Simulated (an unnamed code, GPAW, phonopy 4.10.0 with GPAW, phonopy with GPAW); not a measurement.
# PbS (Galena): bases and programs for finite displacements, part 2 of 3

Wanted: supercells of PbS (Galena) of one size, with several sources of forces.

unnamed code; DFT LDA, scalar-relativistic, plane waves, PAW (first level; the others are named where they enter).

So far. Step 2 (A probe with smearing): A gap of 0.23 eV on this mesh is too small to trust, so smearing is kept; the start stands at -2.6 GPa. Step 4 (Tight relaxation): Little changed from the start: no atom moved by 0.005 Å and no cell edge by 0.1 %. The relaxed cell has a = 5.846 Å (conventional setting).

The database entry behind the starting cell differs from later determinations by our own check (about 0.1 % short), so it need not match the best structure at ambient conditions.

## 5. Linear response in the unnamed code

Linear response needs no supercell and no finite shift, so it serves as the reference. The response to a field is asked too, for the Born charges and infrared strengths. Its interpolated bands hold the LO-TO term, so only solved modes are compared with the displaced cells.

Input file input.yaml:

```yaml
crystal:
  lattice:
    - [-2.9230646794, 0.0, 2.9230646794]
    - [0.0, 2.9230646794, 2.9230646794]
    - [-2.9230646794, 2.9230646794, 0.0]
  atoms:
    - { symbol: Pb, position: [0.0, 0.0, 0.0] }
    - { symbol: S, position: [0.5, 0.5, 0.5] }
kpoints:
  mp_grid: { grid: [10, 10, 10] }
hamiltonian:
  xc: lda
scf:
  occupations: { method: fermi_dirac, width: 0.1 }
output:
  eigenvalues: true
phonons:
  method: dfpt
  qmesh: [2, 2, 2]
  temperatures: { t_max: 1000, t_step: 50 }
  qpath:
    path:
      - [[0.0, 0.0, 0.0], [0.0, 0.5, 0.5], [0.0, 0.625, 0.375]]
      - [[-0.375, 0.375, 0.0], [0.0, 0.0, 0.0], [0.0, 0.5, 0.0], [-0.25, 0.5, 0.25], [0.0, 0.5, 0.5]]
    npoints: 12
```

Run with:

```sh
dft run input.yaml --threads 4 --pin off --max-ram 17408MiB --backend cpu --events-out ev --progress --plain --runs-dir out
```

Numbers of over 12 decimals in the logs are rounded to 6 here.

Output:

```text
[...]
Crystal: 2 atoms, lattice volume = 49.951 Å³
Basis set: ecut = 420 eV, 941 PW (Γ), exchange–correlation on 60×60×60 points (8 copies of the dense FFT grid, shifted against one another)
Bands: 14, of which v1, the nominal top of the filled ones, is band 10 counted from 1 (9 counted from 0)
Symmetry: 48 space group operations
k-points: 47 of 1000
[...]
SCF iter   1: F=—  HF=-12472.963597 eV  |F-HF|=—  |Δ(HF+E_count)|=         —  Δρ=5.74e-3  dr2=2.21e-2  ethr=1.77e-3  ⟨swp⟩=5.9  Hψ=3837  notcnv=0
[...]
SCF iter   9: F=-12472.955019 eV  HF=-12472.955019 eV  |F-HF|=1.82e-12  |Δ(HF+E_count)|=  2.73e-11  Δρ=9.82e-8  dr2=6.36e-12  ethr=1.00e-12  ⟨swp⟩=5.9  Hψ=2942  notcnv=0
SCF 1 converged in 9 iterations: F = -12472.955019 eV  dr2 = 6.36e-12
[...]
SCF iter   4: F=-12472.955019 eV  HF=-12472.955019 eV  |F-HF|=0.00e0  |Δ(HF+E_count)|=  3.64e-12  Δρ=1.05e-7  dr2=3.09e-12  ethr=1.00e-12  ⟨swp⟩=2.3  Hψ=2197  notcnv=0
SCF 2 converged in 4 iterations: F = -12472.955019 eV  dr2 = 3.09e-12
k-points: 102 of 1000 (irreducible under 8 space group operations, time reversal used)
[...]
SCF iter   6: F=-12472.954082 eV  HF=-12472.954082 eV  |F-HF|=5.46e-12  |Δ(HF+E_count)|=  6.55e-11  Δρ=9.88e-8  dr2=3.00e-12  ethr=1.00e-12  ⟨swp⟩=5.5  Hψ=6210  notcnv=0
SCF 3 converged in 6 iterations: F = -12472.954082 eV  dr2 = 3.00e-12
NSCF: frozen V_eff on 29 k-points
DFPT response loops at Γ: preconditioner auto → none (the input reference at scf.mixing.eps_inf says where Resta's filter doesn't serve); β = 0.50; Broyden in place of MSR1
── the response to a field inside a basis, on 12×12×12 k-points: an SCF that follows is theirs, and a resumed run solves both again ──
Bands: 11, of which v1, the nominal top of the filled ones, is band 10 counted from 1 (9 counted from 0)
k-points: 182
[...]
Eigensolver: Dense (182 Hₖ)
SCF iter   1: F=—  HF=-12472.951496 eV  |F-HF|=—  |Δ(HF+E_count)|=         —  Δρ=7.25e-5  dr2=4.96e-7  ethr=1.00e-1
[...]
SCF iter   3: F=-12472.951496 eV  HF=-12472.951496 eV  |F-HF|=3.08e-8  |Δ(HF+E_count)|=   4.07e-8  Δρ=9.81e-6  dr2=3.88e-8  ethr=6.06e-10
SCF 1 converged in 3 iterations: F = -12472.951496 eV  dr2 = 3.88e-8
[...]
DFPT response loops at q = (0, 0, 0) (fractional): preconditioner auto → Kerker (q_TF=auto, 2.342 Å⁻¹) (partly filled bands, converged f_vac=0.000); β = 1.00, the filter's whole step (`scf.mixing.beta` (0.50) is not read by the response loops under this deck's `scf.mixing.preconditioner`; to damp them name `kerker` or `kerker_dos`, under which they read `scf.mixing.beta`, and type it under 1.00, their step now; both keys bind the ground state too); Broyden in place of MSR1
[...]
SCF converged after 9 iterations
Free energy (F): -12472.955019 eV
[...]
Internal energy: -12472.953463 eV  (E = F + TS)
E sigma→0 (E₀):  -12472.954241 eV
Entropy (-TS):   -0.001556 eV (-0.778 meV/atom)
Fermi energy:    8.903936 eV
[...]
--- Band table (eV; the first three rows and the last of 47) ---
  k-point 0: bands = [... 6 lower, 2.7870, 6.4636, 6.4636, 6.4636, 14.0317, 14.0317, 14.0317, 15.3536]
  k-point 1: bands = [... 6 lower, 2.4385, 6.4937, 6.4937, 6.7283, 13.0759, 13.4325, 13.4325, 15.3369]
  k-point 2: bands = [... 6 lower, 1.6364, 6.5817, 6.5817, 7.2855, 11.6723, 12.3952, 12.3952, 15.3439]
  k-point 46: bands = [... 6 lower, 0.6562, 3.7589, 4.3261, 7.3656, 11.2988, 13.0918, 13.7082, 16.1556]
--- Phonons (Γ-DFPT): 2 representative perturbations + reference (Σ response iterations 6) ---
  ASR residual: 2.924e-5 → 0.000e0 eV/Å²; symmetrization residual: 5.500e-7 eV/Å²
  ASR residual per site (eV/Å²): 2.92e-5 2.11e-5
  Γ frequencies (cm⁻¹): 0.00 0.00 0.00 77.94 77.94 77.94
  Unit cell's response to a homogeneous field: 3 representative field directions (Σ response iterations 15)
  ε∞ (high-frequency dielectric tensor):
       26.700652    -0.000000    -0.000000
       -0.000000    26.700652     0.000000
       -0.000000     0.000000    26.700652
  ε⁰ (static dielectric tensor): not given — the deck does not say what the cell's rigid motions are, and on a molecule in a box or a wire the rigid rotations would enter the sum over the modes at Γ. For a crystal or a slab, whose only rigid motions are the translations, set phonons.rigid_motions: translations.
  Born effective charges Z* (e; rows j = field, columns β = displacement):
    site 0:
         4.41446    0.00000   -0.00000
        -0.00000    4.41446   -0.00000
         0.00000   -0.00000    4.41446
    site 1:
        -4.41446   -0.00000    0.00000
         0.00000   -4.41446    0.00000
        -0.00000    0.00000   -4.41446
  Z* charge neutrality: 3.555e-3 e pre-enforcement
  solved inside a basis spanned on the 10×10×10 k-mesh, on 12×12×12 k-points transformed towards the longest dipole: ε∞ is read to err by 1.1e-1, Z* by 2.9e-2 e; Z* is corrected for what the basis lacks
  optical modes at Γ without the LO–TO term, one row a degenerate level:
      ω (cm⁻¹)  modes    IR ((D/Å)²/amu)
         77.94      3            48.5797
  optical modes at Γ + LO–TO along q̂ = [1.0000, 0.0000, 0.0000]:
      ω (cm⁻¹)  modes    IR ((D/Å)²/amu)
         77.94      2            32.3865
        178.80      1            16.1932
  optical modes at Γ + LO–TO along q̂ = [0.0000, 1.0000, 0.0000]:
      ω (cm⁻¹)  modes    IR ((D/Å)²/amu)
         77.94      2            32.3865
        178.80      1            16.1932
  optical modes at Γ + LO–TO along q̂ = [0.0000, 0.0000, 1.0000]:
      ω (cm⁻¹)  modes    IR ((D/Å)²/amu)
         77.94      2            32.3865
        178.80      1            16.1932
--- Phonons (arbitrary-q DFPT): 3 irreducible q on the 2×2×2 mesh ---
  q = [0.0000, 0.0000, 0.0000] (star 1, of the zone-centre solve; hermiticity 1.77e-6, symmetrization 1.71e-11): -0.00 0.00 0.00 77.94 77.94 77.94
  q = [0.0000, 0.0000, -0.5000] (star 4, 2 solved perturbations on 282 of 1000 k-point pairs; hermiticity 5.68e-13, symmetrization 3.02e-12): 55.92 55.92 108.64 204.26 204.26 237.86
  q = [0.0000, -0.5000, -0.5000] (star 3, 4 solved perturbations in 546 linear systems a pass and spin channel, the states on 171 of 1000 k-point pairs; hermiticity 5.58e-7, symmetrization 1.69e-12): 42.70 42.70 62.33 111.30 111.30 118.43
  sum rule: each row above includes the acoustic sum rule's correction from the zone centre's row sums; it moved no ω² by more than (0.42 cm⁻¹)²
  mesh force constants: q→R imaginary residual 1.09e-17; ASR residual 2.924e-5 → 0.000e0 eV/Å²; symmetrization residual 4.441e-15 eV/Å²
  interpolated dispersion: 75 rows × 6 modes
  density of states and harmonic sums: on the 18×18×18 q-mesh, interpolated from the force constants of a 2×2×2 supercell (with the dipole–dipole term)
  largest difference from the sums on the solved wave vectors: F 4.78e-2 eV, S 8.01e-5 and C_V 3.22e-5 eV/K
  zero-point energy: 0.043258 eV/cell   skipped modes (ω ≤ 0): 3   left out of the sums: 8.57e-5 of the cell's modes: C_V's classical limit lies that fraction below 3 k_B per atom; for a crystal, a wire or a layer, F and S can be off by more, and a phonons.interpolated_qmesh denser along its periods is the remedy for the sampling
```

Wall time 41 s (4 threads of Arm Neoverse V1, shared host); peak memory 0.93 GiB.

Worked out from the results:

| Property | Result |
| --- | --- |
| gap on the k-mesh | 0.06562 eV |
| sum-rule residual before enforcement | 2.92e-5 eV/Å² |
| miss of the charge sum rule | 0.003555 e |
| estimated error of the dielectric tensor | 0.1128 |
| estimated error of the Born charges | 0.02932 e |
| lowest frequency on the path | 0 cm⁻¹ |
| share of modes beyond 3i cm⁻¹ on the dense interpolated mesh | 0 |
| mean frequency | 116.3 cm⁻¹ |
| Debye temperature (second moment) | 242 K |
| logarithmic mean frequency | 100.2 cm⁻¹ |
| highest optical zone-centre mode (no LO-TO term) | 77.94 cm⁻¹ |
| lowest optical zone-centre mode | 77.94 cm⁻¹ |
| mean high-frequency dielectric constant | 26.70 |
| largest Born charge in size (third of the trace) | 4.415 e |

Frequencies (cm⁻¹) at each irreducible wavevector; negative means imaginary. Frequencies by wavevector:

| q (fractions) | star | mode 1 | mode 2 | mode 3 | mode 4 | mode 5 | mode 6 |
| --- | --- | --- | --- | --- | --- | --- | --- |
| 0 0 0 | 1 | 0 | 0 | 0 | 77.94 | 77.94 | 77.94 |
| 0 0 -0.5 | 4 | 55.92 | 55.92 | 108.6 | 204.3 | 204.3 | 237.9 |
| 0 -0.5 -0.5 | 3 | 42.7 | 42.7 | 62.33 | 111.3 | 111.3 | 118.4 |

No LO-TO term; unit eigenvectors of the mass-weighted matrix. The modes at Γ (shares of kinetic energy by element, %):

| mode | frequency (cm⁻¹) | symmetry | Pb % | S % |
| --- | --- | --- | --- | --- |
| 1 | 0.0 | T1u | 87 | 13 |
| 2 | 0.0 | T1u | 87 | 13 |
| 3 | 0.0 | T1u | 87 | 13 |
| 4 | 77.9 | T1u | 13 | 87 |
| 5 | 77.9 | T1u | 13 | 87 |
| 6 | 77.9 | T1u | 13 | 87 |

Displacements in mode 6 (77.9 cm⁻¹), the largest set to 1:
```
Pb1  0.00 -0.15  0.05
S2   0.00  1.00 -0.34
```

Transverse modes. Infrared lines, with heights relative to the strongest:

| position (cm⁻¹) | label | IR intensity ((D/Å)²/amu), degenerate modes summed, relative |
| --- | --- | --- |
| 78 | T1u | 100 |

The lowest mode on the 2×2×2 mesh, acoustic ones at Γ apart, lies at 43 cm⁻¹.

## 6. Relaxing the cell, GPAW LDA

A level has its own equilibrium cell, which is sought here; levels that aren't relaxed below take the first one's cell. Plane waves don't move with the atoms and converge with the cutoff; the PAW setups add fixed atomic parts.

This step: DFT LDA, scalar-relativistic, plane waves, GPAW PAW setups (GPAW 26.7.0).

Input file relax.py:

```python
import os
import numpy as np
from ase.io import read, write
from gpaw import GPAW, PW, FermiDirac
from ase.constraints import FixSymmetry
from ase.optimize import BFGS
from ase.filters import FrechetCellFilter

def calculator(label):
    return GPAW(mode=PW(650), xc='LDA', kpts={'size': (12, 12, 12), 'gamma': True}, occupations=FermiDirac(0.1),
                convergence={'forces': 1e-4, 'density': 1e-7}, maxiter=200, txt=label + '.txt')

atoms = read('POSCAR')
atoms.set_constraint(FixSymmetry(atoms, symprec=1e-3))
atoms.calc = calculator('relax')
opt = BFGS(FrechetCellFilter(atoms), trajectory='relax.traj')
if not opt.run(fmax=0.002, steps=80):
    raise RuntimeError('relaxation not converged')
print('cell', atoms.cell.cellpar().round(4), 'volume per atom', round(atoms.get_volume() / len(atoms), 4))
```

Input file POSCAR:

```
Pb S 
 1.0000000000000000
    -2.9230646793999999    0.0000000000000000    2.9230646793999999
     0.0000000000000000    2.9230646793999999    2.9230646793999999
    -2.9230646793999999    2.9230646793999999    0.0000000000000000
 Pb  S  
   1   1
Direct
 -0.0000000000000000  0.0000000000000000 -0.0000000000000000
  0.5000000000000000  0.5000000000000000  0.5000000000000000
```

Run with:

```sh
mpirun -n 4 gpaw python relax.py
```

Output:

```text
[clock times left out]
Step          Energy          fmax
BFGS:    0      -10.259494        0.044258
BFGS:    1      -10.259557        0.034782
BFGS:    2      -10.259636        0.000162
cell [ 4.1277  4.1277  4.1277 60.     60.     60.    ] volume per atom 24.8652
cell [ 4.1277  4.1277  4.1277 60.     60.     60.    ] volume per atom 24.8652
cell [ 4.1277  4.1277  4.1277 60.     60.     60.    ] volume per atom 24.8652
cell [ 4.1277  4.1277  4.1277 60.     60.     60.    ] volume per atom 24.8652
```

Relaxation path:

| step | energy less that of the first step (eV) | volume (Å³) |
| --- | --- | --- |
| 1 | 0.0000 | 49.95 |
| 2 | -0.0001 | 49.90 |
| 3 | -0.0001 | 49.73 |

| conventional cell, symmetrised | before | after | change |
| --- | --- | --- | --- |
| a (Å) | 5.846 | 5.838 | -0.1 % |
| b (Å) | 5.846 | 5.838 | -0.1 % |
| c (Å) | 5.846 | 5.838 | -0.1 % |
| volume (Å³/atom) | 24.98 | 24.87 | -0.4 % |

Final coordinates:

```xyz
2
Lattice="-2.9188 0.0000 2.9188 0.0000 2.9188 2.9188 -2.9188 2.9188 0.0000" Properties=species:S:1:pos:R:3 pbc="T T T"
Pb    0.0000    0.0000    0.0000
S    -2.9188    2.9188    2.9188
```

Numbers from this step:

```
volume per atom : 24.87 Å³
```

Its volume is 0.4 % below that of the first level. The cutoff is raised for this step, since the stress converges more slowly than the forces and a low one would shrink the cell.

## 7. Displaced cells, GPAW LDA (own cell)

Moving one atom of a 2×2×2 supercell by 0.02 Å and reading all forces gives a row of force constants; symmetry keeps the number of cells small.

Input file forces.py:

```python
import os
import numpy as np
from ase.io import read, write
from gpaw import GPAW, PW, FermiDirac
from glob import glob
from ase.parallel import parprint, world

def calculator(label):
    return GPAW(mode=PW(500), xc='LDA', kpts={'size': (5, 5, 5), 'gamma': True}, occupations=FermiDirac(0.1),
                convergence={'forces': 1e-4, 'density': 1e-7}, maxiter=200, txt=label + '.txt')

forces = []
for name in sorted(glob('POSCAR-*')):
    atoms = read(name, format='vasp')
    atoms.calc = calculator(name.replace('POSCAR', 'disp'))
    forces.append(atoms.get_forces())
    parprint(name, 'energy', round(atoms.get_potential_energy(), 6), 'eV  largest force', round(float(abs(forces[-1]).max()), 5), 'eV/A', flush=True)
if world.rank == 0:
    np.save('forces.npy', np.array(forces))
```

Input file POSCAR:

```
Pb S 
 1.0000000000000000
    -2.9187520999999994    0.0000000000000000    2.9187520999999994
     0.0000000000000000    2.9187520999999994    2.9187520999999994
    -2.9187520999999994    2.9187520999999994    0.0000000000000000
 Pb  S  
   1   1
Direct
 -0.0000000000000000  0.0000000000000000 -0.0000000000000000
  0.5000000000000000  0.5000000000000000  0.5000000000000000
```

Input file displace.py:

```python
import phonopy
from phonopy.interface.calculator import read_crystal_structure, write_supercells_with_displacements

cell, info = read_crystal_structure('POSCAR', interface_mode='vasp')
ph = phonopy.Phonopy(cell, supercell_matrix=[2, 2, 2], primitive_matrix='P')
ph.generate_displacements(distance=0.02)
write_supercells_with_displacements('vasp', ph.supercell, ph.supercells_with_displacements)
ph.save('phonopy_disp.yaml')
print(len(ph.supercells_with_displacements), 'displaced supercells of', len(ph.supercell), 'atoms')
```

Run with:

```sh
python displace.py
mpirun -n 4 gpaw python forces.py
```

Output:

```text
POSCAR-001 energy -81.991212 eV  largest force 0.04461 eV/A
POSCAR-002 energy -81.991171 eV  largest force 0.04769 eV/A
```

The largest force components lie between 0.045 and 0.048 eV/Å.

## 8. Force constants by phonopy, GPAW LDA (own cell)

Forces over shifts give the constants, symmetry fills in the rest, and the drift of the forces is removed so that the acoustic modes vanish at Γ. Only wavevectors that fit the supercell are exact.

Input file phonons.py:

```python
import numpy as np
import phonopy

ph = phonopy.load('phonopy_disp.yaml', produce_fc=False, is_nac=False)
f = np.load('forces.npy')
ph.forces = f - f.mean(axis=1, keepdims=True)
ph.produce_force_constants()
ph.symmetrize_force_constants()
ph.run_mesh([2, 2, 2], is_gamma_center=True)
for q, w, x in zip(ph.mesh.qpoints, ph.mesh.weights, ph.mesh.frequencies):
    print('q', np.round(q, 4), 'weight', w, 'THz', np.round(x, 3))
ph.run_mesh([15, 15, 15], is_gamma_center=True)
ph.run_thermal_properties(temperatures=[100, 300], cutoff_frequency=0.05)
for t, F, S, C in zip(*ph.thermal_properties.thermal_properties):
    print(f'T {t:.0f} K  F {F:.3f} kJ/mol  S {S:.3f} J/K/mol  Cv {C:.3f} J/K/mol')
```

Run with:

```sh
python phonons.py
```

Output:

```text
q [0. 0. 0.] weight 1 THz [0.    0.    0.    2.254 2.254 2.254]
q [-0.5  0.   0. ] weight 4 THz [1.674 1.674 3.26  6.135 6.135 7.125]
q [-0.5 -0.5  0. ] weight 3 THz [1.28  1.28  1.868 3.292 3.292 3.49 ]
T 100 K  F 2.442 kJ/mol  S 38.375 J/K/mol  Cv 38.988 J/K/mol
T 300 K  F -10.900 kJ/mol  S 87.763 J/K/mol  Cv 48.363 J/K/mol
```

Numbers from this step:

* mean frequency: 114.5 cm⁻¹
* Debye temperature (second moment): 238 K
* logarithmic mean frequency: 99.1 cm⁻¹
* highest optical zone-centre mode (no LO-TO term): 75.18 cm⁻¹
* lowest optical zone-centre mode: 75.18 cm⁻¹
* lowest mode on the q mesh (acoustic ones at the zone centre apart): 42.68 cm⁻¹
* zero-point energy per atom: 21.29 meV
* heat capacity at 300 K: 24.18 J/(mol atoms K)
* vibrational entropy at 300 K: 43.90 J/(mol atoms K)

No LO-TO term; unit eigenvectors of the mass-weighted matrix. The modes at Γ (shares of kinetic energy by element, %):

| mode | frequency (cm⁻¹) | symmetry | Pb % | S % |
| --- | --- | --- | --- | --- |
| 1 | 0.0 | T1u | 87 | 13 |
| 2 | 0.0 | T1u | 87 | 13 |
| 3 | 0.0 | T1u | 87 | 13 |
| 4 | 75.2 | T1u | 13 | 87 |
| 5 | 75.2 | T1u | 13 | 87 |
| 6 | 75.2 | T1u | 13 | 87 |

Frequencies (cm⁻¹) at each irreducible wavevector; negative means imaginary. Frequencies by wavevector:

| q (fractions) | star | mode 1 | mode 2 | mode 3 | mode 4 | mode 5 | mode 6 |
| --- | --- | --- | --- | --- | --- | --- | --- |
| 0 0 0 | 1 | 0 | 0 | 0 | 75.18 | 75.18 | 75.18 |
| -0.5 0 0 | 4 | 55.84 | 55.84 | 108.7 | 204.7 | 204.7 | 237.7 |
| -0.5 -0.5 0 | 3 | 42.68 | 42.68 | 62.32 | 109.8 | 109.8 | 116.4 |

Phonopy, no LO-TO term. Phonon branches along the path, in cm⁻¹:

| point | branch 1 | branch 2 | branch 3 | branch 4 | branch 5 | branch 6 |
| --- | --- | --- | --- | --- | --- | --- |
| Γ | 0 | 0 | 0 | 75 | 75 | 75 |
| halfway | 50 | 50 | 60 | 144 | 144 | 146 |
| X | 43 | 43 | 62 | 110 | 110 | 116 |
| halfway | 44 | 53 | 64 | 122 | 127 | 130 |
| U | 46 | 68 | 71 | 147 | 158 | 162 |
| jump to K | 46 | 68 | 71 | 147 | 158 | 162 |
| halfway | 38 | 61 | 80 | 159 | 171 | 184 |
| Γ | 0 | 0 | 0 | 75 | 75 | 75 |
| halfway | 43 | 43 | 79 | 153 | 153 | 175 |
| L | 56 | 56 | 109 | 205 | 205 | 238 |
| halfway | 51 | 61 | 93 | 178 | 182 | 204 |
| W | 59 | 65 | 65 | 154 | 157 | 157 |
| halfway | 52 | 54 | 65 | 134 | 135 | 139 |
| X | 43 | 43 | 62 | 110 | 110 | 116 |

The phonon branches as a text plot (rows in cm⁻¹):

```
    233 |                                       *****
    223 |                                      *
    213 |                                     *      *
    203 |                     *                 ***** *
    193 |                   ** *             * *    **
    183 |                 *******             *      ***
    173 |                 ** ** *           *         ***
    163 |                   *  ***           *         ***
    154 |                ***     *         **            ****
    144 |     ****      **       **                         **
    134 |     *   *     *         *       **                  *
    124 |    *     ** **           *      *                   **
    114 |   *       ****           *     *                     **
    104 |                           *    *     ******
     94 |  *                        *   *     *      **
     84 | *                 *****    ** *    *         *
     74 |*                ****   *     *    *           **
     64 |      ***********    *** *        *         ************
     54 |     ****     **        * *      *   *****************
     45 |   ***   **************  *      *  **                 **
     35 |   *                   *****   * **
     25 |  *                       **   **
     15 | *                          **
      5 |*                             *
         Γ           X  U|K            Γ         L        W     X
```

The phonon density of states has structure finer than the step of the table below, so its rows give means over 10 cm⁻¹, whole bins alone (the curve runs from -10 to 254 cm⁻¹). Peaks (cm⁻¹: height): Pb 49.7: 0.114; S 167.5: 0.0544, 179.2: 0.0525.

Phonopy on the run's constants, 17x17x17 mesh, Gaussian sigma 2.0 cm-1. The phonon density of states by wavenumber; means over each step; values in 1/cm⁻¹/cell:

| wavenumber (cm⁻¹) | Pb | S |
| --- | --- | --- |
| 0 | 5.4e-5 | 6.7e-6 |
| 10 | 1.6e-4 | 1.4e-5 |
| 20 | 0.00126 | 8.7e-5 |
| 30 | 0.00541 | 1.3e-4 |
| 40 | 0.0290 | 2.2e-4 |
| 50 | 0.0954 | 4.3e-4 |
| 60 | 0.0635 | 1.8e-4 |
| 70 | 0.0380 | 1.2e-4 |
| 80 | 0.0274 | 5.5e-4 |
| 90 | 0.0244 | 7.4e-4 |
| 100 | 0.0122 | 0.00185 |
| 110 | 0.00218 | 0.00287 |
| 120 | 1.5e-4 | 0.00784 |
| 130 | 1.6e-4 | 0.0139 |
| 140 | 1.7e-4 | 0.0241 |
| 150 | 1.7e-4 | 0.0362 |
| 160 | 1.3e-4 | 0.0461 |
| 170 | 9.1e-5 | 0.0487 |
| 180 | 6.3e-5 | 0.0451 |
| 190 | 2.5e-5 | 0.0336 |
| 200 | 1.2e-5 | 0.0190 |
| 210 | 4.9e-6 | 0.00883 |
| 220 | 0 | 0.00592 |
| 230 | 0 | 0.00319 |
| 240 | 0 | 4.3e-4 |

Harmonic thermodynamic functions per atom, summed by phonopy over a mesh off the zone centre; melting is ignored. Thermodynamic functions:

| T (K) | F_vib (meV/atom) | S (J/mol-atom/K) | C_V (J/mol-atom/K) |
| --- | --- | --- | --- |
| 0 | 21.29 | 0 | 0 |
| 50 | 19.83 | 8.103 | 12.16 |
| 100 | 12.65 | 19.2 | 19.5 |
| 200 | -15.72 | 34.25 | 23.3 |
| 300 | -56.53 | 43.9 | 24.18 |
| 400 | -105.8 | 50.91 | 24.51 |
| 500 | -161.5 | 56.4 | 24.66 |
| 600 | -222.4 | 60.9 | 24.75 |
| 700 | -287.5 | 64.72 | 24.8 |
| 800 | -356.4 | 68.03 | 24.83 |
| 900 | -428.4 | 70.96 | 24.86 |
| 1000 | -503.4 | 73.58 | 24.87 |

The highest mode goes from 237.9 cm⁻¹ in the first level to 237.7 cm⁻¹, in a cell 0.4 % smaller.

(Part 2 of 3 ends here.)

[Host names and launcher messages were left out of these logs when they were recorded.]

[Logs are printed without paths, hosts, clocks, repeated set-up lines and the standing remarks that a program may print on its own settings, such as how far it seeks lower states.]

[Hosts, paths, dates, database ids (printed as entryN), source tags and the programs' standing remarks are cut or masked in the printed files.]
